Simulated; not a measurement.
# Collinear magnetic orders of hypothetical AlCo3B, part 2 of 2

Does hypothetical AlCo3B prefer parallel or opposed moments?

Plane-wave spin-polarised DFT; first run at LDA; each input names its own settings.

So far. Step 3 (Relaxing the structure): Little changed from the start: no atom moved by 0.005 Å and no cell edge by 0.1 %. The relaxed cell has a = 3.686 Å (conventional setting).

## (4) Start 1: ferro +++

Level of this step: LDA; plane-wave spin-polarised DFT, collinear, default PAW files, self-consistent single point.

A self-consistent run from these starting moments shows which magnetic state they lead to.

All moments start parallel, the simplest order.

Input file input.yaml:

```yaml
crystal:
  lattice:
    - [3.68587218, 0.0, 0.0]
    - [0.0, 3.68587218, 0.0]
    - [0.0, 0.0, 3.68587218]
  atoms:
    - { symbol: Al, position: [0.0, 0.0, 0.0] }
    - { symbol: Co, position: [0.0, 0.5, 0.5], spin: 2.0 }
    - { symbol: Co, position: [0.5, 0.5, 0.0], spin: 2.0 }
    - { symbol: Co, position: [0.5, 0.0, 0.5], spin: 2.0 }
    - { symbol: B, position: [0.5, 0.5, 0.5] }
magnetization:
  spin_polarized: true
kpoints:
  mp_grid: { grid: [10, 10, 10] }
hamiltonian:
  xc: lda
scf:
  occupations: { method: fermi_dirac, width: 0.1 }
checkpoint:
  write: ground.run
  compress: false
  write_wavefunctions: false
  write_every: 100000
```

The run is started by

```
$ dft run input.yaml --threads 2 --pin off --max-ram 5120MiB --backend cpu --events-out ev --progress --plain --runs-dir out
```

Numbers of over 12 decimals in the logs are rounded to 6 here.

Output:

```text
[...]
Crystal: 5 atoms, lattice volume = 50.075 Å³
Basis set: ecut = 420 eV, 949 PW (Γ)
Bands: 38, of which v1, the nominal top of the filled ones, is band 29 counted from 1 (28 counted from 0)
Symmetry: 48 space group operations
[...]
k-points: 56 of 1000
[...]
Starting moments: Σ|m| = 6 μB on 3 of 5 sites
[...]
SCF iter   1: F=—  HF=-15853.994551 eV  |F-HF|=—  |Δ(HF+E_count)|=         —  Δρ=2.39e-1 (↑2.39e-1 ↓9.68e-2)  dr2=1.48e1  dr2_m=1.12e1  M=1.414 μB ∫|m|=1.749 μB  β_m=0.30  ethr=3.10e-3  ⟨swp⟩=6.1  Hψ=15048  notcnv=0
[...]
SCF iter  16: F=-15852.686841 eV  HF=-15852.686841 eV  |F-HF|=1.82e-12  |Δ(HF+E_count)|=  9.09e-12  Δρ=1.12e-7 (↑3.15e-8 ↓1.12e-7)  dr2=4.63e-12  dr2_m=1.34e-12  M=-0.000 μB ∫|m|=0.000 μB  ethr=1.00e-12  ⟨swp⟩=1.0  Hψ=8961  notcnv=0
SCF 1 converged in 16 iterations: F = -15852.686841 eV  dr2 = 4.63e-12
[...]
SCF converged after 16 iterations
Magnetization: -0.0000 μB (28.5000 up, 28.5000 down)
Absolute magnetization: 0.0000 μB (∫|ρ↑−ρ↓|, with the PAW one-centre terms)
[...]
Per-site moments (μB) at R_I (Å): [(4.7599801260010724e-7, 1.075101), (-6.10378762746199e-6, 0.760211), (-6.103787627708853e-6, 0.760211), (-6.10378762798431e-6, 0.760211), (5.040933429240715e-7, 0.760211)]
Free energy (F): -15852.686841 eV
[...]
Internal energy: -15852.546019 eV  (E = F + TS)
E sigma→0 (E₀):  -15852.616430 eV
Entropy (-TS):   -0.140822 eV (-28.164 meV/atom)
Fermi energy:    15.646666 eV
[...]
```

Elapsed: 12 s, on 2 threads of Arm Neoverse V1, shared host; peak memory 0.46 GiB.

The site moment vanishes on all atoms.

The run ends non-magnetic by the rule used here (no moment over 0.15 μB; the largest is 0.000).

## (5) Start 2: antiferro q=(1/2,1/2,1/2) +−+−+−

Wavevectors q are in fractions of the reciprocal vectors of the first cell as typed.

Opposed moments come next; the k mesh has the same density, so that energies compare.

The cell is doubled to 10 atoms to hold this order.

input.yaml, the sections that differ from step 4:

```yaml
crystal:
  lattice:
    - [7.37174436, 0.0, 0.0]
    - [3.68587218, 3.68587218, 0.0]
    - [3.68587218, 0.0, 3.68587218]
  atoms:
    - { symbol: Al, position: [0.0, 0.0, 0.0] }
    - { symbol: Al, position: [0.5, 0.0, 0.0] }
    - { symbol: Co, position: [0.5, 0.5, 0.5], spin: 2.0 }
    - { symbol: Co, position: [0.0, 0.5, 0.5], spin: -2.0 }
    - { symbol: Co, position: [0.0, 0.5, 0.0], spin: 2.0 }
    - { symbol: Co, position: [0.5, 0.5, 0.0], spin: -2.0 }
    - { symbol: Co, position: [0.0, 0.0, 0.5], spin: 2.0 }
    - { symbol: Co, position: [0.5, 0.0, 0.5], spin: -2.0 }
    - { symbol: B, position: [0.75, 0.5, 0.5] }
    - { symbol: B, position: [0.25, 0.5, 0.5] }
kpoints:
  mp_grid: { grid: [5, 10, 10] }
# magnetization, hamiltonian, scf, checkpoint: as in step 4
```

Output:

```text
[...]
Crystal: 10 atoms, lattice volume = 100.150 Å³
Basis set: ecut = 420 eV, 1917 PW (Γ)
Bands: 76, of which v1, the nominal top of the filled ones, is band 57 counted from 1 (56 counted from 0)
Symmetry: 12 space group operations
[...]
k-points: 58 of 500
[...]
Starting moments: Σ|m| = 12 μB on 6 of 10 sites
Starting magnetic order: antiferromagnet; a translation exchanges its spin sublattices: spin-degenerate at every k-point
[...]
SCF iter   1: F=—  HF=-31708.322859 eV  |F-HF|=—  |Δ(HF+E_count)|=         —  Δρ=1.91e-1 (↑1.91e-1 ↓1.91e-1)  dr2=2.96e1  dr2_m=2.54e1  M=0.000 μB ∫|m|=2.854 μB  β_m=0.30  ethr=3.10e-3  ⟨swp⟩=5.5  Hψ=15213  notcnv=0  defer=119
[...]
SCF iter  12: F=-31705.373684 eV  HF=-31705.373684 eV  |F-HF|=1.50e-8  |Δ(HF+E_count)|=   7.69e-9  Δρ=2.68e-6 (↑2.68e-6 ↓2.68e-6)  dr2=1.87e-8  dr2_m=2.29e-11  M=0.000 μB ∫|m|=0.000 μB  ethr=7.07e-11  ⟨swp⟩=1.0  Hψ=9098  notcnv=0
SCF 1 converged in 12 iterations: F = -31705.373684 eV  dr2 = 1.87e-8
[...]
SCF converged after 12 iterations
Magnetization: 0.0000 μB (57.0000 up, 57.0000 down)
Absolute magnetization: 0.0000 μB (∫|ρ↑−ρ↓|, with the PAW one-centre terms)
[...]
Per-site moments (μB) at R_I (Å): [(-9.200629731936035e-10, 1.075101), (9.200629731936035e-10, 1.075101), (2.2735484392493707e-6, 0.760211), (-2.2735484392493707e-6, 0.760211137125), (2.2735484396898346e-6, 0.760211), (-2.2735484396898346e-6, 0.760211), (2.273548439662594e-6, 0.760211), (-2.273548439662594e-6, 0.760211), (2.3948738507772755e-16, 0.760211), (-2.3948773616753424e-16, 0.760211137125)]
Free energy (F): -31705.373684 eV
[...]
Internal energy: -31705.092041 eV  (E = F + TS)
E sigma→0 (E₀):  -31705.232862 eV
Entropy (-TS):   -0.281643 eV (-28.164 meV/atom)
Fermi energy:    15.646703 eV
[...]
--- Band table (eV; the first three rows and the last of 116) ---
  k-point 0 ↑: bands = [... 53 lower, 15.1866, 15.1866, 15.7751, 15.7751, 15.7751, 15.7927, 15.7927, 15.7927, ... 15 higher]
  k-point 1 ↑: bands = [... 53 lower, 15.1966, 15.2477, 15.7242, 15.7928, 15.8868, 15.8868, 15.9312, 15.9475, ... 15 higher]
  k-point 2 ↑: bands = [... 53 lower, 15.2233, 15.3663, 15.5781, 15.7920, 15.7931, 16.1188, 16.1188, 16.3871, ... 15 higher]
  k-point 57 ↓: bands = [... 53 lower, 15.0548, 15.0638, 15.0802, 15.7475, 15.7856, 16.4902, 16.6067, 17.0587, ... 15 higher]
```

Run time: 78 s. Hardware: 2 threads; peak memory 1.1 GiB; 2.6 min of CPU time.

The site moment vanishes on all atoms.

The run ends non-magnetic by the rule used here (no moment over 0.15 μB; the largest is 0.000).

## (6) Summary of results

- lowest state found: non-magnetic
- starts that kept a moment: 0 of 2

In words: None of the 2 starts keeps a moment, so these runs find no magnetism at this level; orders in larger cells may still exist. The runs' energies spread over under 0.001 meV an atom. Over both relaxations the volume changed by -2.3 %. The shortest Co–Co distance went from 2.63 to 2.61 Å.

**Limits.** Only free energies at a smearing of 0.1 eV are compared; with states at the Fermi level the differences shift at zero width. Only the starts of this study were tried; further patterns, canted and longer-period orders are not in the ranking. The compound is invented; its stability against other structures was not tested.

[Logs and program files are shortened in this print: banners, set-up blocks, solver, clock and traceback lines can be left out without a mark of their own.]

[Logs are printed without paths, hosts, clocks, repeated set-up lines and the standing remarks that a program may print on its own settings, such as how far it seeks lower states.]

[Hosts, paths, dates, database ids (printed as entryN), source tags and the programs' standing remarks are cut or masked in the printed files.]

[Where a cell is said to come from a database of computed structures, the database is the Materials Project.]
